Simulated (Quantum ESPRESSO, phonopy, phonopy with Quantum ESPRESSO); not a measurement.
## AlP (F-43m): a volume series of phonon spectra

Which modes of AlP drive its thermal expansion?

Experimental results on record:
- heat capacity C_P per formula unit 42 J/mol/K and bulk modulus 86 GPa near room temperature (given in “High-Throughput Prediction of Finite-Temperature Properties using the Quasi-Harmonic Approximation”, 2016, arXiv:1603.06924)

Calculated with Quantum ESPRESSO 7.5; DFT LDA, scalar-relativistic, plane waves, GBRV ultrasoft pseudopotentials.

The database entry behind the starting cell differs from later determinations by our own check (0.1 to 0.3 % short, probably kX units), so it need not match the best structure at ambient conditions.

## (1) The structure

It takes space group F-43m (No. 216, cubic). Conventional cell: a = 5.451 Å, b = 5.451 Å, c = 5.451 Å, α = 90.00°, β = 90.00°, γ = 90.00°. Al has 4 P at 2.36 Å nearest. Nearest to P lie 4 Al at 2.36 Å. Farther neighbours are not listed.

## (2) A first coarse run

A cheap single point shows whether the cell is a metal or an insulator and how far it is from rest; that sets the k-mesh and the occupations of what follows.

File probe.in:

```
 &control
    calculation='scf',
    prefix='x',
    outdir='./tmp',
    pseudo_dir='./pseudo',
    tprnfor=.true.,
    tstress=.true.,
    verbosity='high',
 /
 &system
    ibrav=0,
    nat=2,
    ntyp=2,
    ecutwfc=30.0,
    ecutrho=180.0,
    occupations='smearing',
    smearing='gaussian',
    degauss=0.01,
 /
 &electrons
    conv_thr=1.0d-07,
    mixing_beta=0.7,
    electron_maxstep=100,
 /
ATOMIC_SPECIES
 Al     26.9815  Al.upf
 P      30.9738  P.upf
CELL_PARAMETERS angstrom
     0.000000000    2.725500000    2.725500000
     2.725500000    0.000000000    2.725500000
     2.725500000    2.725500000    0.000000000
ATOMIC_POSITIONS crystal
 Al     0.000000000   0.000000000   0.000000000
 P      0.250000000   0.250000000   0.250000000
K_POINTS automatic
 6 6 6 0 0 0
```

The run is started by

```sh
OMP_NUM_THREADS=1 mpirun -n 8 pw.x -nk 8 -in probe.in > probe.out
```

Then come: finding the static equilibrium; self-consistent run; born charges and dielectric tensor; A displaced supercell; forces on a displaced cell; lattice dynamics at this volume, V/V0 1; ground state at this cell, V/V0 1.015; zone-centre response; phonons, V/V0 1.015; self-consistent run, V/V0 0.985; phonons, V/V0 0.985; self-consistent run, V/V0 1.03; phonons, V/V0 1.03; self-consistent run, V/V0 0.97; phonons, V/V0 0.97; ground state at this cell, V/V0 1.05; phonons, V/V0 1.05; how the modes move with volume; quasi-harmonic fit by phonopy. Settings of the main run: cutoff 30 Ry, 6×6×6 k-mesh, fixed occupations, 3×3×3 supercell, supercell k mesh 2×2×2, displacement 0.02 Å.

What does the calculation give for the volume expansion coefficient at 300 K?

Near room temperature AlP expands by 8.35 × 10⁻⁶/K in volume by LDA, with C_P = 20.6 J/(mol K) per mole of atoms and B_T = 86.6 GPa. At low temperature the volume shrinks on warming, because modes with negative Grüneisen parameters outweigh the rest; the coefficient turns positive near 140 K. C_P at room temperature is 83 % of the classical 3R an atom, so the stiffest modes are still partly frozen out.

- volume expansion coefficient at 300 K: 8.35 1e-6/K
- isothermal bulk modulus at 300 K: 86.58 GPa
- C_P at 300 K: 20.59 J/mol-atom/K
- Grüneisen parameter at 300 K: 0.427
- mean mode Grüneisen parameter at 300 K: 0.405

A measured bulk modulus near room temperature is 86 GPa (arXiv:1603.06924); the calculated 86.6 GPa differs by +1 %. The table does not say whether its value is isothermal or adiabatic. A measured heat capacity per formula unit near room temperature is 42 J/mol/K (arXiv:1603.06924); the calculated 41.2 J/mol/K differs by -2 %. The heat-capacity-weighted Grüneisen parameter goes from -0.855 at 50 K to 0.521 at 800 K; 33 % of the modes stiffen on expansion. Weighting γ by the density of states and each mode's heat capacity at 300 K, the lowest third of the frequency range (cuts at 170 and 330 cm⁻¹) pulls the cell inward, while the rest pushes it outward. Among the labelled points γ is largest for branch 5 at X (408 cm⁻¹, 1.7) and most negative for branch 1 at X (141 cm⁻¹, -1.6).

Wall times in the study that this comes from, which may hold more runs than are used here (LDA, AlP, cutoff 30 Ry), on shared hosts:

| program | run | atoms | k-mesh | supercell | hardware | runs | wall time |
| --- | --- | --- | --- | --- | --- | --- | --- |
| Quantum ESPRESSO's pw.x | SCF | 2 | 6×6×6 | – | 8 MPI ranks of Arm Neoverse V1 | 1 | 1.2 s |
| Quantum ESPRESSO's pw.x | cell relaxation | 2 | 8×8×8 | – | 8 MPI ranks of Arm Neoverse V1 | 1 | 3.4 s |
| Quantum ESPRESSO's pw.x | SCF | 2 | 8×8×8 | – | 8 MPI ranks of Arm Neoverse V1 | 6 | 1.4 to 1.5 s each |
| Quantum ESPRESSO's ph.x | phonons by linear response | 2 | 8×8×8 | – | 8 MPI ranks of Arm Neoverse V1 | 6 | 10 to 11 s each |
| Quantum ESPRESSO's pw.x | SCF | 54 in the unit cell | 2×2×2 | 3×3×3 | 4 MPI ranks of Arm Neoverse V1 | 7 | 7.7 to 9.3 min each |

Each time is that of one step. Some steps read the files of earlier runs, which need not all be listed here.

[Logs are printed without paths, hosts, clocks, repeated set-up lines and the standing remarks that a program may print on its own settings, such as how far it seeks lower states.]

[Hosts, paths, dates, database ids (printed as entryN), source tags and the programs' standing remarks are cut or masked in the printed files.]

[A step with changed settings may run another functional than the one named; its input shows which.]

[Pressures of single members of a volume series are the stress at the run's cutoff; with an incomplete basis they can lie off −dE/dV of the same runs, and they are not shown converged.]
